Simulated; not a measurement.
**Collinear magnetic orders of Ti3Ga**

A self-consistent run ends on one state, which hangs on the start. Several orders of Ti3Ga are therefore started and their energies compared.

Method: PBEsol; plane-wave spin-polarised DFT, collinear, default PAW files, self-consistent single point.

### Step 1. The structure

Symmetry: Fm-3m, No. 225, cubic system. The conventional cell has a = 6.395 Å, b = 6.395 Å, c = 6.395 Å, α = 90.00°, β = 90.00°, γ = 90.00°. Nearest to Ti lie 4 Ti at 2.77 Å and 4 Ga at 2.77 Å. Nearest to Ti lie 8 Ti at 2.77 Å. Ga has 8 Ti at 2.77 Å nearest. Farther neighbours are not listed.

### Step 2. Order 1, typed as ferro +++

The first start has every moment pointing the same way.

The input, input.yaml:

```yaml
crystal:
  lattice:
    - [0.0, 3.197742, 3.197742]
    - [3.197742, 0.0, 3.197742]
    - [3.197742, 3.197742, 0.0]
  atoms:
    - { symbol: Ti, position: [0.75, 0.75, 0.75], spin: 1.0 }
    - { symbol: Ti, position: [0.0, 0.0, 0.0], spin: 1.0 }
    - { symbol: Ti, position: [0.25, 0.25, 0.25], spin: 1.0 }
    - { symbol: Ga, position: [0.5, 0.5, 0.5] }
magnetization:
  spin_polarized: true
kpoints:
  mp_grid: { grid: [10, 10, 10] }
hamiltonian:
  xc: pbesol
scf:
  occupations: { method: fermi_dirac, width: 0.1 }
  lower_state_search: "off"
checkpoint:
  write: ground.run
  compress: false
  write_wavefunctions: false
  write_every: 100000
```

Started as:

```
dft run input.yaml --threads 2 --pin off --max-ram 5120MiB --backend cpu --events-out ev --progress --plain --runs-dir out
```

Numbers of over 12 decimals in the logs are rounded to 6 here.

What it wrote:

```text
Engine: dft, aarch64-unknown-linux-gnu
Pseudopotentials: kind: paw
Pseudopotential: Ti, paw, valence charge 12, recommended cutoff 420 eV (normal), Ti.paw
Pseudopotential: Ga, paw, valence charge 13, recommended cutoff 420 eV (normal), Ga.paw
Functional definition: PBEsol
  exchange = pbesol_x
  correlation = pbesol_c
Crystal: 4 atoms, lattice volume = 65.397 Å³
Basis set: ecut = 420 eV, 1243 PW (Γ)
Bands: 32, of which v1, the nominal top of the filled ones, is band 25 counted from 1 (24 counted from 0)
Symmetry: 48 space group operations
Space group: Fm-3m (ITA 225), of the structure as read, at distance tolerance 4.0e-5 Å
Magnetic group: BNS 225.116 (UNI 1618), of the structure as read, at distance tolerance 4.0e-5 Å
k-points: 47 of 1000
Non-local potential: Ti, projectors of the file, l = 0: 3, l = 1: 2, l = 2: 3, l = 3: 1
Non-local potential: Ga, projectors of the file, l = 0: 2, l = 1: 2, l = 2: 3, l = 3: 1
PAW form: soft (Blöchl's): semilocal exchange-correlation on the pseudo side does not see the compensation charge
PAW frozen core: Ti, regenerated for the run's functional, and the local potential with it (the file was generated under x = pbe(κ = 0.804, μ = 0.219515), c = pbe(β = 0.066725))
PAW frozen core: Ga, regenerated for the run's functional, and the local potential with it (the file was generated under x = pbe(κ = 0.804, μ = 0.219515), c = pbe(β = 0.066725))
PAW one-centre angular grid: Ti, 590 points (default); XC on 64 Gauss nodes
PAW one-centre angular grid: Ga, 590 points (default); XC on 64 Gauss nodes
Initial density: superposition of atomic densities (chi_scale 0.1, normalization cell)
Starting moments: Σ|m| = 3 μB on 3 of 4 sites
Initial wavefunctions: pseudopotential atomic-orbital guess
Functional: x = pbesol(κ = 0.804, μ = 0.123457), c = pbesol(β = 0.046)
SCF iter   1: F=—  HF=-11166.108084 eV  |F-HF|=—  |Δ(HF+E_count)|=         —  Δρ=5.81e-2 (↑5.81e-2 ↓2.25e-2)  dr2=2.09e0  dr2_m=7.57e-1  M=1.885 μB ∫|m|=1.923 μB  β_m=0.30  ethr=3.10e-3  ⟨swp⟩=5.1  Hψ=9939  notcnv=0
preconditioner: auto → Kerker (q_TF=auto, 2.600 Å⁻¹)  [metal: Δε(μ)=0.004 eV  Ē_g=8.193 eV  σ=0.100 eV  W_gap=0.01  n_scr=14 (ndim 8)  ℏωp=23.0 eV  f_vac=0.000  D(μ)=5.54/eV (n_scr^D=58)]
spin=Collinear: Kerker preconditioning applied to the charge; magnetization (m = ρ↑ − ρ↓) channel mixes plain (no charge-response kernel on spin).
SCF iter   2: F=—  HF=-11165.851574 eV  |F-HF|=—  |Δ(HF+E_count)|=   2.57e-1  Δρ=3.72e-2 (↑3.72e-2 ↓1.95e-2)  dr2=5.80e-1  dr2_m=3.92e-1  M=1.832 μB ∫|m|=1.875 μB  β_m=0.30  ethr=3.10e-3  ⟨swp⟩=2.2  Hψ=4825  notcnv=0  defer=5
SCF iter   3: F=—  HF=-11165.781151 eV  |F-HF|=—  |Δ(HF+E_count)|=   7.04e-2  Δρ=2.42e-2 (↑2.42e-2 ↓1.67e-2)  dr2=1.94e-1  dr2_m=2.16e-1  M=1.790 μB ∫|m|=1.834 μB  β_m=0.30  ethr=1.18e-3  ⟨swp⟩=2.2  Hψ=4196  notcnv=0  defer=4
SCF iter   4: F=—  HF=-11165.772209 eV  |F-HF|=—  |Δ(HF+E_count)|=   8.94e-3  Δρ=1.61e-2 (↑1.31e-2 ↓1.61e-2)  dr2=4.06e-2  dr2_m=1.19e-1  M=1.746 μB ∫|m|=1.791 μB  β_m=0.30  ethr=3.96e-4  ⟨swp⟩=2.6  Hψ=5116  notcnv=0  defer=4
SCF iter   5: F=—  HF=-11165.785491 eV  |F-HF|=—  |Δ(HF+E_count)|=   1.33e-2  Δρ=1.18e-2 (↑1.18e-2 ↓1.05e-2)  dr2=1.52e-3  dr2_m=7.43e-2  M=1.688 μB ∫|m|=1.735 μB  β_m=0.30  ethr=8.28e-5  ⟨swp⟩=2.6  Hψ=5939  notcnv=0  defer=4
SCF iter   6: F=—  HF=-11165.797988 eV  |F-HF|=—  |Δ(HF+E_count)|=   1.25e-2  Δρ=8.74e-3 (↑8.64e-3 ↓8.74e-3)  dr2=2.66e-4  dr2_m=4.51e-2  M=1.650 μB ∫|m|=1.697 μB  β_m=0.30  ethr=3.09e-6  ⟨swp⟩=2.5  Hψ=6251  notcnv=0  defer=4
SCF iter   7: F=—  HF=-11165.806247 eV  |F-HF|=—  |Δ(HF+E_count)|=   8.26e-3  Δρ=6.99e-3 (↑6.99e-3 ↓6.75e-3)  dr2=1.05e-4  dr2_m=2.83e-2  M=1.617 μB ∫|m|=1.665 μB  β_m=0.30  ethr=5.43e-7  ⟨swp⟩=2.0  Hψ=5430  notcnv=0  defer=2
SCF iter   8: F=—  HF=-11165.811474 eV  |F-HF|=—  |Δ(HF+E_count)|=   5.23e-3  Δρ=5.51e-3 (↑5.51e-3 ↓5.41e-3)  dr2=2.13e-5  dr2_m=1.79e-2  M=1.590 μB ∫|m|=1.638 μB  β_m=0.30  ethr=2.14e-7  ⟨swp⟩=2.0  Hψ=5440  notcnv=0
Mixer restart at iter 8: flushing history
spin-set hold released at iteration 8 (site moments contracting): the magnetisation degrees of freedom join the quasi-Newton model from the next iteration; the mixer history was flushed
SCF iter   9: F=—  HF=-11165.814847 eV  |F-HF|=—  |Δ(HF+E_count)|=   3.37e-3  Δρ=4.43e-3 (↑4.43e-3 ↓4.33e-3)  dr2=2.21e-5  dr2_m=1.15e-2  M=1.567 μB ∫|m|=1.616 μB  β_m=0.55  ethr=4.36e-8  ⟨swp⟩=2.3  Hψ=5579  notcnv=0
[...]
SCF iter  12: F=—  HF=-11165.822040 eV  |F-HF|=—  |Δ(HF+E_count)|=   4.43e-5  Δρ=3.76e-4 (↑1.67e-4 ↓3.76e-4)  dr2=2.77e-4  dr2_m=1.15e-5  M=1.449 μB ∫|m|=1.502 μB  β_m=0.66  ethr=4.36e-8  ⟨swp⟩=2.2  Hψ=5530  notcnv=0
SCF iter  13: F=—  HF=-11165.822046 eV  |F-HF|=—  |Δ(HF+E_count)|=   6.59e-6  Δρ=1.35e-4 (↑6.14e-5 ↓1.35e-4)  dr2=2.15e-5  dr2_m=2.72e-6  M=1.445 μB ∫|m|=1.500 μB  β_m=0.52  ethr=4.36e-8  ⟨swp⟩=2.0  Hψ=4542  notcnv=0
SCF iter  14: F=—  HF=-11165.822045 eV  |F-HF|=—  |Δ(HF+E_count)|=   1.06e-6  Δρ=3.21e-5 (↑1.51e-5 ↓3.21e-5)  dr2=8.62e-7  dr2_m=2.41e-7  M=1.443 μB ∫|m|=1.498 μB  β_m=0.76  ethr=4.36e-8  ⟨swp⟩=2.0  Hψ=4105  notcnv=0
iter 15 did not close the SCF: its close was put off for a magnetic moment that had not settled (scf_convergence_deferred on its scf_iter line)
SCF iter  15: F=-11165.822045 eV  HF=-11165.822045 eV  |F-HF|=1.01e-9  |Δ(HF+E_count)|=   3.14e-7  Δρ=7.65e-6 (↑4.66e-6 ↓7.65e-6)  dr2=1.76e-8  dr2_m=2.13e-8  M=1.443 μB ∫|m|=1.498 μB  β_m=0.88  ethr=2.04e-10  ⟨swp⟩=1.0  Hψ=7637  notcnv=0
iter 16 did not close the SCF: its close was put off for a magnetic moment that had not settled (scf_convergence_deferred on its scf_iter line)
SCF iter  16: F=-11165.822046 eV  HF=-11165.822046 eV  |F-HF|=7.26e-9  |Δ(HF+E_count)|=   3.72e-8  Δρ=4.59e-6 (↑4.59e-6 ↓3.68e-6)  dr2=1.36e-9  dr2_m=9.94e-9  M=1.443 μB ∫|m|=1.498 μB  β_m=0.94  ethr=3.60e-11  ⟨swp⟩=1.0  Hψ=8658  notcnv=0
iter 17 did not close the SCF: its close was put off for a magnetic moment that had not settled (scf_convergence_deferred on its scf_iter line)
SCF iter  17: F=-11165.822046 eV  HF=-11165.822046 eV  |F-HF|=2.09e-9  |Δ(HF+E_count)|=   1.98e-8  Δρ=2.89e-6 (↑2.62e-6 ↓2.89e-6)  dr2=1.83e-9  dr2_m=4.17e-9  M=1.443 μB ∫|m|=1.498 μB  β_m=0.97  ethr=2.78e-12  ⟨swp⟩=1.0  Hψ=8902  notcnv=0
SCF iter  18: F=-11165.822046 eV  HF=-11165.822046 eV  |F-HF|=6.33e-10  |Δ(HF+E_count)|=   1.40e-8  Δρ=6.84e-7 (↑6.84e-7 ↓4.92e-7)  dr2=8.96e-10  dr2_m=1.08e-10  M=1.444 μB ∫|m|=1.499 μB  ethr=2.78e-12  ⟨swp⟩=1.0  Hψ=9006  notcnv=0
SCF 1 converged in 18 iterations: F = -11165.822046 eV  dr2 = 8.96e-10
  greatest PAW one-centre occupation: 0.999 electrons in one spin orbital (limit 2), on the Ti atom at site 1 (counted from 0), in its partial waves of l = 0
SCF converged after 18 iterations
Magnetization: 1.4440 μB (25.2220 up, 23.7780 down)
Absolute magnetization: 1.5007 μB (∫|ρ↑−ρ↓|, with the PAW one-centre terms)
Spin contamination: 0.0553 ħ² per cell (⟨S²⟩ above its minimum at these occupations)
Per-site moments (μB) at R_I (Å): [(0.175772, 1.142347), (0.769937, 1.142347), (0.175772, 1.142347), (-0.017959, 1.142347)]
Free energy (F): -11165.822046 eV
Harris-Foulkes:  -11165.822046 eV  (|F-HF|=6.33e-10)
Internal energy: -11165.646305 eV  (E = F + TS)
E sigma→0 (E₀):  -11165.734175 eV
Entropy (-TS):   -0.175741 eV (-43.935 meV/atom)
Fermi energy:    13.308610 eV
--- Per-component energies (eV) ---
  E_band       = -445.425147
  E_kinetic    = 936.261166
  E_local      = -4029.356996  (includes V_loc(G=0)·N_el)
  E_nonlocal   = 454.599540
  E_hartree    = 1769.929555
  E_xc         = -360.071368
  E_vxc        = -424.566133  (∫ρ·V_xc dr)
  E_paw        = -5016.814784  (= ΣΔE_a)
  E_vpaw       = -922.222100  (= ΣTr[D̂ρ^β])
  E_aug_tail   = 0.000213  (compensation charges beyond the density's cutoff)
  E_ewald      = -4921.474760
  E_core_change = 1.281131  (= ΣΔE_core)
  E_smearing   = -0.175741  (= −TS)
  E_closure    = 0.000000  (closes the sum)
  Σ components = -11165.822046   (vs F -11165.822046, Δ=0.00e0)
```

Run time: 9.1 s. Hardware: 2 threads of Arm Neoverse V2, shared host; peak memory 0.43 GiB; 18 s of CPU time.

Reading the cycles: dr2 is the Hartree energy of the density residual (eV), the measure of convergence; HF is the Harris–Foulkes estimate of the energy, which meets the free energy F at convergence.

Site moment by atom:

```csv
atom,site moment (μB)
Ti1,0.176
Ti2,0.770
Ti3,0.176
Ga4,-0.018
```

The run ends ferromagnetic, with moments up to 0.770 μB.

### Step 3. Start 2: antiferro q=(0,0,1/2) +−+−−+

Wavevectors q are in fractions of the reciprocal vectors of the first cell as typed.

Opposed moments come next; the k mesh has the same density, so that energies compare.

The cell is doubled to 8 atoms to hold this order.

input.yaml, the sections that differ from step 2:

```yaml
crystal:
  lattice:
    - [0.0, 3.197742, 3.197742]
    - [3.197742, 0.0, 3.197742]
    - [6.395484, 6.395484, 0.0]
  atoms:
    - { symbol: Ti, position: [0.75, 0.75, 0.375], spin: 1.0 }
    - { symbol: Ti, position: [0.75, 0.75, 0.875], spin: -1.0 }
    - { symbol: Ti, position: [0.0, 0.0, 0.0], spin: 1.0 }
    - { symbol: Ti, position: [0.0, 0.0, 0.5], spin: -1.0 }
    - { symbol: Ti, position: [0.25, 0.25, 0.125], spin: -1.0 }
    - { symbol: Ti, position: [0.25, 0.25, 0.625], spin: 1.0 }
    - { symbol: Ga, position: [0.5, 0.5, 0.25] }
    - { symbol: Ga, position: [0.5, 0.5, 0.75] }
kpoints:
  mp_grid: { grid: [10, 10, 5] }
# magnetization, hamiltonian, scf, checkpoint: as in step 2
```

What it wrote:

```text
[...]
Crystal: 8 atoms, lattice volume = 130.795 Å³
Basis set: ecut = 420 eV, 2503 PW (Γ)
Bands: 63, of which v1, the nominal top of the filled ones, is band 49 counted from 1 (48 counted from 0)
Symmetry: 12 space group operations
[...]
k-points: 58 of 500
[...]
Starting moments: Σ|m| = 6 μB on 6 of 8 sites
Starting magnetic order: antiferromagnet; a translation exchanges its spin sublattices: spin-degenerate at every k-point
[...]
SCF iter   1: F=—  HF=-22332.123500 eV  |F-HF|=—  |Δ(HF+E_count)|=         —  Δρ=4.61e-2 (↑4.61e-2 ↓4.61e-2)  dr2=4.25e0  dr2_m=1.73e0  M=0.000 μB ∫|m|=2.820 μB  β_m=0.30  ethr=3.10e-3  ⟨swp⟩=5.7  Hψ=14515  notcnv=0
[...]
SCF iter  23: F=-22331.615773 eV  HF=-22331.615773 eV  |F-HF|=1.82e-11  |Δ(HF+E_count)|=   5.73e-9  Δρ=2.34e-7 (↑2.34e-7 ↓2.34e-7)  dr2=2.19e-11  dr2_m=6.00e-11  M=0.000 μB ∫|m|=2.196 μB  ethr=1.00e-12  ⟨swp⟩=1.0  Hψ=11211  notcnv=0
SCF 1 converged in 23 iterations: F = -22331.615773 eV  dr2 = 2.19e-11
[...]
SCF converged after 23 iterations
Magnetization: 0.0000 μB (49.0000 up, 49.0000 down)
Absolute magnetization: 2.2220 μB (∫|ρ↑−ρ↓|, with the PAW one-centre terms)
[...]
Per-site moments (μB) at R_I (Å): [(-0.069899, 1.142347), (0.069899, 1.142347), (0.609256, 1.142347), (-0.609256, 1.142347), (0.069899, 1.142347), (-0.069899, 1.142347), (-1.1838906603922873e-17, 1.142347), (6.190658415728917e-18, 1.142347)]
Free energy (F): -22331.615773 eV
[...]
Internal energy: -22331.226406 eV  (E = F + TS)
E sigma→0 (E₀):  -22331.421089 eV
Entropy (-TS):   -0.389366 eV (-48.671 meV/atom)
Fermi energy:    13.325129 eV
[...]
```

Elapsed: 36 s, on 2 threads; peak memory 0.83 GiB.

Site moment by atom:

```csv
atom,site moment (μB)
Ti1,-0.070
Ti2,0.070
Ti3,0.609
Ti4,-0.609
Ti5,0.070
Ti6,-0.070
Ga7,0.000
Ga8,0.000
```

The run ends antiferromagnetic, with moments up to 0.609 μB; some typed moments fell under 0.15 μB, 3.54 meV an atom above the first run in free energy.

### Step 4. Run 3 (antiferro q=(0,1/2,1/2) +−+−+−)

A self-consistent run from these starting moments shows which magnetic state they lead to.

This order needs a doubled cell of 8 atoms.

This run holds the same structure in another cell (b 4.522 → 9.045 Å, c 9.045 → 7.833 Å, α 60.0 → 30.0°, β 60.0 → 54.7°).

input.yaml, the sections that differ from step 3:

```yaml
crystal:
  lattice:
    - [0.0, 3.197742, 3.197742]
    - [6.395484, 0.0, 6.395484]
    - [6.395484, 3.197742, 3.197742]
  atoms:
    - { symbol: Ti, position: [0.75, 0.0, 0.75], spin: 1.0 }
    - { symbol: Ti, position: [0.75, 0.5, 0.75], spin: -1.0 }
    - { symbol: Ti, position: [0.0, 0.0, 0.0], spin: 1.0 }
    - { symbol: Ti, position: [0.0, 0.5, 0.0], spin: -1.0 }
    - { symbol: Ti, position: [0.25, 0.0, 0.25], spin: 1.0 }
    - { symbol: Ti, position: [0.25, 0.5, 0.25], spin: -1.0 }
    - { symbol: Ga, position: [0.5, 0.0, 0.5] }
    - { symbol: Ga, position: [0.5, 0.5, 0.5] }
kpoints:
  mp_grid: { grid: [10, 5, 10] }
# magnetization, hamiltonian, scf, checkpoint: as in step 3
```

What it wrote:

```text
[...]
Crystal: 8 atoms, lattice volume = 130.795 Å³
Basis set: ecut = 420 eV, 2541 PW (Γ)
Bands: 63, of which v1, the nominal top of the filled ones, is band 49 counted from 1 (48 counted from 0)
Symmetry: 8 space group operations
[...]
k-points: 108 of 500
[...]
Starting moments: Σ|m| = 6 μB on 6 of 8 sites
[...]
Free energy (F): -22331.603960 eV
[...]
Internal energy: -22331.160555 eV  (E = F + TS)
E sigma→0 (E₀):  -22331.382258 eV
Entropy (-TS):   -0.443405 eV (-55.426 meV/atom)
Fermi energy:    13.300530 eV
[...]
[key lines of the parts left out:]
SCF converged after 30 iterations
Magnetization: 0.0000 μB (49.0000 up, 49.0000 down)
```

Elapsed: 82 s, on 2 threads; peak memory 1.2 GiB.

Site moment by atom:

```csv
atom,site moment (μB)
Ti1,0.0000
Ti2,0.0000
Ti3,0.0003
Ti4,-0.0003
Ti5,0.0000
Ti6,0.0000
Ga7,0.0000
Ga8,0.0000
```

The run ends non-magnetic by the rule used here (no moment over 0.15 μB; the largest is 0.000), 5.02 meV an atom above the first run in free energy.

### Step 5. Start 4: antiferro q=(0,1/2,1/2) +−+−−+

The density is converged from the given moments; the state reached depends on that start.

The cell is doubled to 8 atoms to hold this order.

input.yaml, as its differences from that of step 4:

```diff
@@ -10,4 +10,4 @@
     - { symbol: Ti, position: [0.0, 0.5, 0.0], spin: -1.0 }
-    - { symbol: Ti, position: [0.25, 0.0, 0.25], spin: 1.0 }
-    - { symbol: Ti, position: [0.25, 0.5, 0.25], spin: -1.0 }
+    - { symbol: Ti, position: [0.25, 0.0, 0.25], spin: -1.0 }
+    - { symbol: Ti, position: [0.25, 0.5, 0.25], spin: 1.0 }
     - { symbol: Ga, position: [0.5, 0.0, 0.5] }
```

What it wrote:

```text
[...]
Crystal: 8 atoms, lattice volume = 130.795 Å³
Basis set: ecut = 420 eV, 2541 PW (Γ)
Bands: 63, of which v1, the nominal top of the filled ones, is band 49 counted from 1 (48 counted from 0)
[... 1 set-up line as in the run before ...]
[...]
k-points: 63 of 500 (time reversal used)
[...]
Starting moments: Σ|m| = 6 μB on 6 of 8 sites
[...]
Free energy (F): -22331.603960 eV
[...]
Internal energy: -22331.160555 eV  (E = F + TS)
E sigma→0 (E₀):  -22331.382258 eV
Entropy (-TS):   -0.443405 eV (-55.426 meV/atom)
Fermi energy:    13.300530 eV
[...]
[key lines of the parts left out:]
SCF converged after 26 iterations
Magnetization: 0.0000 μB (49.0000 up, 49.0000 down)
```

It took 74 s on 2 threads; peak memory 0.84 GiB; 2.5 min of CPU time.

The run ends non-magnetic by the rule used here (no moment over 0.15 μB; the largest is 0.001), 5.02 meV an atom above the first run in free energy.

### Step 6. Ranking

Lowest of the starts tried; no proof of the ground state; «order kept» is no where a typed moment turned over or fell under 0.15 μB. Ranking, by row:

```csv
typed order,final state,order kept,energy over the lowest (meV an atom),energy (meV a magnetic atom),largest moment (μB),net moment (μB a cell),atoms
ferro +++,ferromagnetic,yes,0,0,0.77,1.444,4
"antiferro q=(0,0,1/2) +-+--+",antiferromagnetic,no,3.54,4.72,0.609,0,8
"antiferro q=(0,1/2,1/2) +-+-+-",non-magnetic,no,5.016,6.688,0,0,8
"antiferro q=(0,1/2,1/2) +-+--+",non-magnetic,no,5.016,6.688,0.001,0,8
```

### Step 7. Outcome

```json
{
  "lowest state found": "ferromagnetic (typed ferro +++)",
  "largest site moment in that state": "0.770 μB",
  "net moment a cell in that state": "1.44 μB",
  "next state": "antiferromagnetic, 4.72 meV a magnetic atom higher"
}
```

In words: Of the runs that finished, the ferromagnetic state from the start «ferro +++» lies lowest, with moments up to 0.770 μB, 4.7 meV a magnetic atom below the next, an antiferromagnetic state. 3 of 4 starts lost or turned typed moments, so their energies belong to the state reached, not the one typed. These are free energies at a smearing of 0.1 eV; extrapolated to zero width the step to the next state is 7.88 meV a magnetic atom.

To bear in mind: Only free energies at a smearing of 0.1 eV are compared; with states at the Fermi level the differences shift at zero width. Only 3 distinct collinear end states were compared; further patterns, canted and longer-period orders are not in the ranking. The cell is a computed entry of a database, at its computed volume; whether it is the phase that this substance takes at low temperature was not checked, so the results belong to this structure alone. The program's own search for lower states was off in the run that this rests on.

[Logs and program files are shortened in this print: banners, set-up blocks, solver, clock and traceback lines can be left out without a mark of their own.]

[Logs are printed without paths, hosts, clocks, repeated set-up lines and the standing remarks that a program may print on its own settings, such as how far it seeks lower states.]

[Hosts, paths, dates, database ids (printed as entryN), source tags and the programs' standing remarks are cut or masked in the printed files.]

[Where a cell is said to come from a database of computed structures, the database is the Materials Project.]
